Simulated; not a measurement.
# Bands by layer and vacuum level of four-layer SnO, part 2 of 4

Aim: the bands that angle-resolved photoemission would see on four-layer SnO, and the vacuum level. Spin–orbit coupling is left out of the bands unless a step names it.

DFT, PBEsol, plane-wave PAW, default files, scalar-relativistic.

So far, work function, upper face (eV): step 3 (relaxing the atoms) 4.15.

### Step 4. Bands by layer

This is the main run. States are solved along the surface zone's path and weighed by where they lie along the normal, since photoemission sees the top layers.

The input, input.yaml:

```yaml
crystal:
  lattice:
    - [3.7690399993, -0.0006077052, 0.0]
    - [0.0006094672, 3.769039999, 0.0]
    - [0.0, 0.0, 32.6606438434]
  atoms:
    - { symbol: Sn, position: [0.2499392785, 0.2499392785, 0.7460808162] }
    - { symbol: O, position: [0.2499233734, 0.7499220174, 0.7103876996] }
    - { symbol: O, position: [0.7499220174, 0.2499233734, 0.7103876996] }
    - { symbol: Sn, position: [0.7499461518, 0.7499461518, 0.6746716593] }
    - { symbol: Sn, position: [0.2500334125, 0.2500334125, 0.6051717714] }
    - { symbol: O, position: [0.7500547286, 0.250056432, 0.5697988998] }
    - { symbol: O, position: [0.250056432, 0.7500547286, 0.5697988998] }
    - { symbol: Sn, position: [0.750019019, 0.750019019, 0.5343883538] }
    - { symbol: Sn, position: [0.249980981, 0.249980981, 0.4656116462] }
    - { symbol: O, position: [0.2499452714, 0.749943568, 0.4302011002] }
    - { symbol: O, position: [0.749943568, 0.2499452714, 0.4302011002] }
    - { symbol: Sn, position: [0.7499665875, 0.7499665875, 0.3948282286] }
    - { symbol: Sn, position: [0.2500538482, 0.2500538482, 0.3253283407] }
    - { symbol: O, position: [0.7500766266, 0.2500779826, 0.2896123004] }
    - { symbol: O, position: [0.2500779826, 0.7500766266, 0.2896123004] }
    - { symbol: Sn, position: [0.7500607215, 0.7500607215, 0.2539191838] }
kpoints:
  mp_grid: { grid: [10, 10, 1] }
scf:
  occupations: { method: fermi_dirac, width: 0.05 }
  n_extra_bands: 15
hamiltonian:
  xc: pbesol
  pseudopotentials: { kind: paw }
output:
  forces: true
  write_potential: true
  volumetric_format: []
  dos:
    projected: true
    de: 0.05
    e_range: [-30, 12]
    method: { smearing: { sigma: 0.15, scheme: gaussian } }
  eigenstates:
    kpoints:
      - [0.5, 0.5, 0.0]
      - [0.46428571, 0.46428571, 0.0]
      - [0.42857143, 0.42857143, 0.0]
      - [0.39285714, 0.39285714, 0.0]
      - [0.35714286, 0.35714286, 0.0]
      - [0.32142857, 0.32142857, 0.0]
      # [... 26 more points ...]
      - [0.5, 0.4, 0.0]
      - [0.5, 0.45, 0.0]
    e_range: [-8.0, 4.0]
    unfold:
      supercell_matrix: [[1, 0, 0], [0, 1, 0], [0, 0, 1]]
      layers:
        axis: 3
        edges: [0.131448, 0.360078, 0.39384, 0.60616, 0.63992, 0.868551]
```

Launch:

```sh
dft run input.yaml --threads 4 --pin off --max-ram 14336MiB --backend cpu --events-out ev --progress --plain --runs-dir out
```

Numbers of over 12 decimals in the logs are rounded to 6 here.

The program printed:

```text
[...]
Crystal: 16 atoms, lattice volume = 463.966 Å³
Basis set: ecut = 420 eV, 9045 PW (Γ), exchange–correlation on 54×54×450 points (8 copies of the dense FFT grid, shifted against one another)
Bands: 95, of which v1, the nominal top of the filled ones, is band 80 counted from 1 (79 counted from 0)
Symmetry: 4 space group operations
[...]
k-points: 31 of 100
[...]
SCF iter   1: F=—  HF=-52085.391610 eV  |F-HF|=—  |Δ(HF+E_count)|=         —  Δρ=1.10e-2  dr2=4.71e-1  ethr=1.77e-3  ⟨swp⟩=7.3  Hψ=12129  notcnv=0  defer=10
[...]
SCF iter   8: F=-52085.285029 eV  HF=-52085.285029 eV  |F-HF|=7.11e-8  |Δ(HF+E_count)|=   4.66e-7  Δρ=4.07e-6  dr2=7.63e-8  ethr=6.25e-11  ⟨swp⟩=20.5  Hψ=29937  notcnv=0
SCF 1 converged in 8 iterations: F = -52085.285029 eV  dr2 = 7.63e-8
[...]
NSCF: frozen V_eff on 34 k-points
[...]
SCF converged after 8 iterations
Free energy (F): -52085.285029 eV
[...]
Internal energy: -52085.279156 eV  (E = F + TS)
E sigma→0 (E₀):  -52085.282093 eV
Entropy (-TS):   -0.005873 eV (-0.367 meV/atom)
Fermi energy:    4.376941 eV
[...]
--- Forces (eV/Å), atoms counted from 1 ---
  atom   1  Sn    -0.00022244    -0.00022236     0.08303089
  atom   2  O      0.00042558     0.00031248     0.01596851
  atom   3  O      0.00031261     0.00042548     0.01596851
  atom   4  Sn    -0.00017842    -0.00017836     0.07322224
  atom   5  Sn     0.00009468     0.00009465     0.00152574
  atom   6  O     -0.00048727    -0.00066206     0.00096977
  atom   7  O     -0.00066221    -0.00048706     0.00096977
  atom   8  Sn     0.00049074     0.00049058     0.02774083
  atom   9  Sn    -0.00049074    -0.00049058    -0.02774083
  atom  10  O      0.00048727     0.00066206    -0.00096977
  atom  11  O      0.00066221     0.00048706    -0.00096977
  atom  12  Sn    -0.00009468    -0.00009465    -0.00152574
  atom  13  Sn     0.00017842     0.00017836    -0.07322224
  atom  14  O     -0.00042558    -0.00031248    -0.01596851
  atom  15  O     -0.00031261    -0.00042548    -0.01596851
  atom  16  Sn     0.00022244     0.00022236    -0.08303089
  max |Σ_I F_I| component: 2.71e-19 eV/Å
--- Band table (eV; the first three rows and the last of 31) ---
  k-point 0: bands = [... 76 lower, 2.3379, 3.2521, 3.9831, 4.3252, 6.0189, 6.0507, 6.1084, 6.2721, ... 11 higher]
  k-point 1: bands = [... 76 lower, 2.3859, 3.3597, 4.0134, 4.3261, 6.0817, 6.2266, 6.3434, 6.4751, ... 11 higher]
  k-point 2: bands = [... 76 lower, 2.4825, 3.4079, 3.8300, 4.0590, 5.6942, 6.2246, 6.8264, 6.9327, ... 11 higher]
  k-point 30: bands = [... 76 lower, 2.1252, 2.1252, 2.5161, 2.5161, 4.1557, 4.1557, 4.8110, 4.8110, ... 11 higher]
```

Run time: 64 s. Hardware: 4 threads of Arm Neoverse V1, shared host; peak memory 2 GiB; 4.2 min of CPU time.

Numbers from this step:

```yaml
free_energy: -52085.2850 eV
energy_at_zero_smearing: -52085.2821 eV
smearing_term_ts: 0.005873 eV
fermi_energy: 4.377 eV
zero_of_energy: Fermi level
share_of_occupied_states_in_no_projected_shell: 0.0033 of the occupied states in the window
dos_at_the_fermi_level: 0.7041 states/eV/cell
work_function_upper_face: 4.125 eV
work_function_lower_face: 4.125 eV
```

A(k,E), total over k along the path and E. Zero: Fermi level.

Ten even steps from '0' (0.1 eV⁻¹) to '9' (17.3 eV⁻¹), each cell a mean:
```
32222001232311212233101244520001223
11111011136432223342211100034211111
00001433321232223211122100002310000
11123112110112221111100111111321111
10021100000000000000000000000022001
11211000000000000000000000000002211
11100000000011111000000000000000111
10000000011111111110000000000000001
00000001111110001112100000000000000
00001111100000000000131000000000000
22222211111111111111123333332222222
99755321111100000100001222234555799
34663344444333332111101121111148743
00014111001257876652111000002630000
00000410124442123444420000056100000
00000034341011111002444201730000000
00001234300100000100024687100000000
44432210133100000121135665433333444
33321110034421111246643212433333333
00011112422367777542210000011110000
00000112122210001111222000000000000
00000022100000000000001332100000000
```
Columns: k along the path (Å⁻¹) from 0 to 2.85; rows upwards: E (eV) from -7.7 to 3.28.

A(k,E), top over k along the path and E. Zero: Fermi level.

Values in eV⁻¹, 12 rows by 16 columns, each cell a mean:
```
1.54 1.34 0.47 0.74 1.77 1.24 0.81 0.96 1.52 0.96 0.62 0.87 0.95 0.67 1.26 1.54
0.15 0.50 1.13 1.07 0.67 1.30 1.46 1.42 0.67 0.78 1.03 0.94 1.03 1.11 0.45 0.15
0.57 0.73 0.40 0.12 0.14 0.10 0.13 0.11 0.16 0.08 0.07 0.09 0.09 0.38 0.82 0.57
0.66 0.25 0.06 0.04 0.13 0.26 0.25 0.26 0.13 0.03 0.03 0.03 0.03 0.04 0.20 0.66
0.10 0.07 0.12 0.41 0.53 0.46 0.49 0.46 0.53 0.36 0.06 0.06 0.05 0.05 0.06 0.10
1.04 1.05 1.07 0.77 0.45 0.35 0.33 0.34 0.49 0.98 1.27 1.16 1.13 1.05 1.02 1.03
3.00 2.60 1.62 1.43 1.29 0.96 0.63 0.66 0.57 0.38 0.63 0.92 0.96 1.34 2.79 3.03
0.14 0.54 1.09 0.50 0.84 2.07 2.73 2.53 1.93 1.02 0.27 0.11 0.71 1.73 0.39 0.14
0.09 0.11 0.64 1.62 1.08 0.57 0.41 0.50 0.72 1.48 1.52 1.69 1.44 0.14 0.09 0.09
1.76 1.44 0.91 0.62 1.29 0.61 0.39 0.46 0.80 1.20 2.28 2.29 1.41 1.28 1.54 1.76
0.29 0.56 0.81 1.04 1.32 1.99 2.16 2.13 2.07 1.61 0.45 0.24 0.70 0.78 0.51 0.28
0.03 0.04 0.32 0.96 0.54 0.24 0.13 0.16 0.24 0.44 1.03 1.04 0.22 0.04 0.03 0.03
```
Columns: k along the path (Å⁻¹) from 0 to 2.85; rows upwards: E (eV) from -7.7 to 3.28.

A(k,E), middle over k along the path and E. Zero: Fermi level.

Ten even steps from '0' (0.0 eV⁻¹) to '9' (8.0 eV⁻¹), each cell a mean:
```
00000000022310101233101345520000000
00000010124332222331111100034100000
00001322210122122100010000001210000
11112002111111211101100000000111111
10010110000000000000000000000011001
00101000000000000000000000000002100
11100000000111111100000000000000111
10000000011000000110000000000000001
00000001011000000011100000000000000
00000111100000000000121000000000000
11111111000000000000012222221000011
98544211000000000000001211124555589
45763444444332221111100122211148854
00024100001357987652111000001650000
00000410013543234455410000046100000
00000043342110001113444101740000000
00001125300100000110024697100000000
33332210232000000012135754322223333
34321110134311111135743223432234433
00011112311367877642210000012210000
00000112133210001112221000000000000
00000013200000000000002311000000000
```
Columns: k along the path (Å⁻¹) from 0 to 2.85; rows upwards: E (eV) from -7.7 to 3.28.

Peaks of A(k,E) at the labelled points: for each region the eleven nearest the zero at most, each over 6 % of that point's highest, and the highest may be left out; weight and spread sum the levels within three half widths or 0.3 eV, so near peaks share levels. Peaks of the spectral function, the first 40 of 96 rows:

| point | weight on | E (eV) | A (1/eV) | weight near the peak | rms spread of levels (eV) |
| --- | --- | --- | --- | --- | --- |
| M | total | -5.5 | 10.87 | 6 | 0.154 |
| M | total | -5.38 | 10.32 | 4 | 0.075 |
| M | total | -2.98 | 9.795 | 2 | 0 |
| M | total | -2.6 | 33.34 | 10 | 0.04 |
| M | total | -2.26 | 10.6 | 6 | 0.138 |
| M | total | -1.86 | 8.843 | 2 | 0 |
| M | total | -0.22 | 8.195 | 2 | 0 |
| M | total | 0.44 | 8.165 | 2 | 0 |
| M | total | 1.32 | 8.097 | 2 | 0 |
| M | total | 2.84 | 8.933 | 4 | 0.111 |
| M | total | 3.06 | 8.929 | 4 | 0.111 |
| M | top | -5.74 | 2.927 | 1.599 | 0.149 |
| M | top | -5.52 | 3.871 | 1.815 | 0.141 |
| M | top | -2.98 | 1.364 | 0.236 | 0 |
| M | top | -2.54 | 8.892 | 2.984 | 0.117 |
| M | top | -2.26 | 2.514 | 2.431 | 0.112 |
| M | top | -1.86 | 3.325 | 0.782 | 0 |
| M | top | -0.22 | 1.077 | 0.254 | 0 |
| M | top | 0.44 | 2.289 | 0.566 | 0 |
| M | top | 1.32 | 1.801 | 0.442 | 0 |
| M | top | 2.84 | 3.603 | 1.597 | 0.111 |
| M | top | 3.06 | 3.513 | 1.597 | 0.111 |
| M | middle | -5.94 | 6.372 | 2.156 | 0.096 |
| M | middle | -5.74 | 3.848 | 2.517 | 0.156 |
| M | middle | -5.36 | 5.025 | 1.487 | 0.065 |
| M | middle | -2.98 | 5.267 | 1.114 | 0 |
| M | middle | -2.62 | 17.08 | 4.264 | 0.008 |
| M | middle | -2.26 | 4.739 | 0.967 | 0.001 |
| M | middle | -1.86 | 1.269 | 0.222 | 0 |
| M | middle | -0.22 | 4.19 | 1.037 | 0 |
| M | middle | 0.44 | 1.359 | 0.314 | 0 |
| M | middle | 1.32 | 4.039 | 1.008 | 0 |
| M | middle | 3.06 | 1.034 | 0.425 | 0.11 |
| Γ | total | -3.66 | 14.55 | 5 | 0.121 |
| Γ | total | -3.28 | 27.84 | 9 | 0.053 |
| Γ | total | -2.04 | 4.246 | 1 | 0 |
| Γ | total | -1.12 | 4.166 | 1 | 0 |
| Γ | total | -0.4 | 4.3 | 1 | 0 |
| Γ | total | -0.06 | 4.275 | 1 | 0 |
| Γ | total | 1.68 | 10.72 | 4 | 0.098 |

The DOS has structure finer than the step of the table below, so its rows give means over 1 eV, whole bins alone (the curve runs from -24.0 to 3.98 eV). Peaks (eV: height): total -21.5: 205; O 2p -8.9: 4.09, -5.4: 8.35, -3.1: 9.07, -1.9: 4.32; Sn 5s -9.0: 3.82, -1.9: 3.57, -1.1: 1.33, 3.5: 1.51; Sn 5p 1.9: 6.28, 2.7: 5.90, 3.1: 5.06, 3.5: 5.31; O 2s -22.0: 4.96, -18.4: 7.81.

Table of DOS by E, zero at the Fermi level; means over each step; values in states/eV/cell:

| E (eV) | total | O 2p | Sn 5s | Sn 5p | O 2s | Sn 4d |
| --- | --- | --- | --- | --- | --- | --- |
| -23 | 7.5e-4 | 0 | 0 | 8.1e-6 | 9.6e-5 | 6.4e-4 |
| -22 | 51.2 | 0.185 | 0.0803 | 0.300 | 1.87 | 48.8 |
| -21 | 28.8 | 0.0929 | 0.0122 | 0.0239 | 0.0559 | 28.6 |
| -20 | 2.97 | 0.0162 | 0.328 | 0.460 | 1.81 | 0.348 |
| -19 | 6.53 | 0.0390 | 0.260 | 0.915 | 4.31 | 0.988 |
| -18 | 6.34 | 0.0192 | 0.0464 | 0.494 | 4.85 | 0.912 |
| -17 | 0.125 | 7.9e-5 | 3.4e-5 | 0.00137 | 0.107 | 0.0162 |
| -16 | 0 | 0 | 0 | 0 | 0 | 0 |
| -15 | 0 | 0 | 0 | 0 | 0 | 0 |
| -14 | 0 | 0 | 0 | 0 | 0 | 0 |
| -13 | 0 | 0 | 0 | 0 | 0 | 0 |
| -12 | 0 | 0 | 0 | 0 | 0 | 0 |
| -11 | 0 | 0 | 0 | 0 | 0 | 0 |
| -10 | 0.205 | 0.0662 | 0.104 | 0.0336 | 5.4e-4 | 6.3e-4 |
| -9 | 6.42 | 3.02 | 2.93 | 0.356 | 0.0801 | 0.0220 |
| -8 | 5.21 | 2.46 | 2.28 | 0.209 | 0.236 | 0.0142 |
| -7 | 5.01 | 2.63 | 1.12 | 0.977 | 0.233 | 0.0245 |
| -6 | 10.3 | 7.10 | 0.696 | 2.19 | 0.198 | 0.0639 |
| -5 | 8.03 | 6.22 | 0.237 | 1.31 | 0.146 | 0.0500 |
| -4 | 8.26 | 6.58 | 0.218 | 1.21 | 0.121 | 0.0480 |
| -3 | 10.5 | 7.66 | 1.02 | 1.59 | 0.0696 | 0.0419 |
| -2 | 7.38 | 2.79 | 2.27 | 2.21 | 0.0297 | 0.0107 |
| -1 | 2.04 | 0.689 | 0.785 | 0.504 | 0.0165 | 0.00354 |
| 0 | 0.950 | 0.261 | 0.306 | 0.291 | 0.0434 | 0.00177 |
| 1 | 1.68 | 0.202 | 0.0931 | 1.11 | 0.162 | 0.00341 |
| 2 | 7.24 | 1.05 | 0.667 | 4.52 | 0.531 | 0.0105 |
| 3 | 8.16 | 1.34 | 1.05 | 4.88 | 0.317 | 0.0106 |

Sums over each group's atoms; a table of it gives point samples, which can step over narrow peaks. Table of DOS of the group by E, zero at the Fermi level; 7 of 16 lines; values in states/eV:

```
E (eV)  other layers: O 2p  layer 2: O 2p  other layers: Sn 5s  other layers: Sn 5p  middle: Sn 5s  middle: Sn 5p  layer 1: Sn 5s
   -22              0.0164        0.00468               0.0655                0.317         0.0376          0.170          0.0138
   -20              0.0127        0.00400                0.194                0.258         0.0945          0.132          0.0500
   -18              0.0147        0.00540               0.0174                0.203        0.00770         0.0945         0.00487
   -16                   0              0                    0                    0              0              0               0
   -14                   0              0                    0                    0              0              0               0
   -12                   0              0                    0                    0              0              0               0
   -10             0.00202         2.0e-4              0.00175               6.0e-4        0.00185         7.2e-4          7.8e-5
    -8                2.08          0.591                 1.28               0.0999          0.690         0.0722           0.279
    -6                5.30           1.69                0.268                 1.11          0.131          0.547          0.0751
    -4                4.83           1.63               0.0997                0.593         0.0600          0.330          0.0203
    -2                2.62           1.01                 1.60                 1.55          0.532          0.614           0.784
     0               0.195         0.0227                0.110               0.0747          0.127         0.0765         0.00194
     2               0.887          0.333                0.403                 2.71          0.155          0.878          0.0995
```

Simulated valence spectra by photon energy, shown to 13 eV, since a deeper line would dwarf them at some energies; the 100 % can be that line's tail at the edge; this run's widths, added to any smearing of the DOS itself: Gaussian 0.2 eV, Lorentzian 0.2 eV. Intensity against binding energy, zero at the Fermi level; values in % of the maximum within 13 eV:

| binding energy (eV) | 21.2 eV | 60 eV | 1486.7 eV | 5950 eV |
| --- | --- | --- | --- | --- |
| -1.0 | 0.753 | 1.07 | 1.75 | 1.14 |
| -0.5 | 1.10 | 1.42 | 2.47 | 1.85 |
| 0.0 | 3.29 | 3.40 | 8.17 | 7.92 |
| 0.5 | 7.67 | 7.74 | 18.8 | 19.4 |
| 1.0 | 13.4 | 13.3 | 31.8 | 32.6 |
| 1.5 | 20.0 | 20.1 | 42.7 | 42.9 |
| 2.0 | 46.8 | 45.7 | 95.2 | 95.2 |
| 2.5 | 61.3 | 60.0 | 80.0 | 73.1 |
| 3.0 | 98.5 | 98.2 | 67.1 | 45.6 |
| 3.5 | 85.0 | 84.9 | 51.5 | 29.5 |
| 4.0 | 81.6 | 82.5 | 48.6 | 25.2 |
| 4.5 | 77.6 | 78.5 | 46.6 | 23.2 |
| 5.0 | 75.8 | 77.0 | 48.9 | 25.9 |
| 5.5 | 92.2 | 92.8 | 68.6 | 41.5 |
| 6.0 | 88.1 | 88.7 | 72.6 | 46.3 |
| 6.5 | 68.2 | 70.4 | 67.5 | 47.1 |
| 7.0 | 34.3 | 35.3 | 55.1 | 45.9 |
| 7.5 | 22.6 | 25.1 | 48.2 | 44.2 |
| 8.0 | 32.2 | 35.5 | 68.0 | 67.6 |
| 8.5 | 42.5 | 47.6 | 87.8 | 90.9 |
| 9.0 | 41.2 | 44.0 | 83.9 | 88.4 |
| 9.5 | 11.3 | 12.1 | 27.5 | 27.9 |
| 10.0 | 2.35 | 3.62 | 7.40 | 5.58 |
| 10.5 | 1.19 | 2.60 | 5.05 | 2.82 |
| 11.0 | 0.802 | 2.34 | 4.62 | 2.12 |
| 11.5 | - | 2.29 | 4.62 | 1.85 |
| 12.0 | - | 2.35 | 4.83 | 1.76 |
| 12.5 | - | 2.48 | 5.19 | 1.76 |

Maxima picked by a test of local sharpness, so broad peaks and shoulders can be missing; peaks within 0.45 eV of a curve's cut are left out. Valence peaks, by row:

| photon energy (eV) | binding energy (eV) | height (% of the maximum within 13 eV) | main shell | its share (%) |
| --- | --- | --- | --- | --- |
| 21.2 | 8.8 | 44.05 | O 2p | 97.63 |
| 21.2 | 5.5 | 92.54 | O 2p | 94.92 |
| 21.2 | 4.15 | 82.51 | O 2p | 96.27 |
| 21.2 | 3.1 | 100 | O 2p | 96.63 |
| 21.2 | 1.9 | 48.83 | O 2p | 85.96 |
| 60 | 21.5 | 7105 | Sn 4d | 99.87 |
| 60 | 18.5 | 130.5 | Sn 4d | 75.69 |
| 60 | 8.7 | 48.9 | O 2p | 88.74 |
| 60 | 5.5 | 93.1 | O 2p | 93.21 |
| 60 | 4.15 | 83.04 | O 2p | 94.02 |
| 60 | 3.1 | 100 | O 2p | 95.32 |
| 60 | 1.9 | 48.25 | O 2p | 89.95 |
| 1487 | 21.55 | 15130 | Sn 4d | 99.8 |
| 1487 | 18.5 | 414.3 | Sn 4d | 50.73 |
| 1487 | 8.65 | 90.55 | Sn 5s | 74.03 |
| 1487 | 6.25 | 74.91 | Sn 5p | 35.37 |
| 1487 | 5.75 | 73.04 | Sn 5p | 35.54 |
| 1487 | 4.2 | 49.71 | O 2p | 33.83 |
| 1487 | 2.6 | 81.06 | Sn 5s | 43.16 |
| 1487 | 1.9 | 100 | Sn 5s | 53.77 |
| 1487 | 1.2 | 37.41 | Sn 5s | 57.91 |
| 1487 | 0.45 | 19.04 | Sn 5s | 64.28 |
| 5950 | 21.55 | 3945 | Sn 4d | 99.67 |
| 5950 | 18.5 | 136.1 | O 2s | 48.5 |
| 5950 | 8.65 | 94.59 | Sn 5s | 91.72 |
| 5950 | 7.2 | 47.74 | Sn 5s | 74.65 |
| 5950 | 6.3 | 49.6 | Sn 5p | 45.87 |
| 5950 | 5.75 | 46.47 | Sn 5p | 48.74 |
| 5950 | 1.9 | 100 | Sn 5s | 68.94 |
| 5950 | 1.2 | 38.31 | Sn 5s | 73.62 |
| 5950 | 0.45 | 19.71 | Sn 5s | 80.99 |

The planar mean, electrostatic potential oscillates, so the rows of the table below give means over windows of 1 Å about each position, cut where the curve ends. Its maxima inside the range that stand out by 2 % of the span (Å: eV): 8.3: -0.990, 10.6: -0.914, 11.8: 0.0215, 12.9: -0.921, 15.2: -0.939, 16.4: -0.227, 17.4: -0.939, 19.7: -0.921, 20.9: 0.0215, 22.1: -0.914, 24.4: -0.990. Its minima: 7.8: -2.37, 9.4: -8.85, 11.2: -2.53, 12.3: -2.53, 14.1: -8.97, 15.8: -2.49, 16.8: -2.49, 18.6: -8.97, 20.3: -2.53, 21.5: -2.53, 23.2: -8.85, 24.8: -2.37.

From the Fermi level. Planar mean, electrostatic potential against z; means over each step:

```
z (Å)  planar mean, electrostatic potential (eV)
    0                                       4.13
    1                                       4.13
    2                                       4.13
    3                                       4.13
    4                                       4.12
    5                                       4.11
    6                                       3.97
    7                                       2.09
    8                                      -1.65
    9                                      -5.83
   10                                      -5.20
   11                                      -1.71
   12                                      -1.23
   13                                      -2.05
   14                                      -7.95
   15                                      -2.47
   16                                      -1.43
   17                                      -1.72
   18                                      -4.73
   19                                      -6.37
   20                                      -1.72
   21                                      -1.11
   22                                      -1.75
   23                                      -7.38
   24                                      -3.36
   25                                      -1.09
   26                                       3.26
   27                                       4.06
   28                                       4.12
   29                                       4.12
   30                                       4.13
   31                                       4.13
   32                                       4.13
```

[end of part 2 of 4]

[Logs are printed without paths, hosts, clocks, repeated set-up lines and the standing remarks that a program may print on its own settings, such as how far it seeks lower states.]

[Hosts, paths, dates, database ids (printed as entryN), source tags and the programs' standing remarks are cut or masked in the printed files.]

[Maps of the electrostatic potential energy from the program leave out the sawtooth potential of an applied field or a dipole correction, so their vacuum need not be flat; work functions include it.]
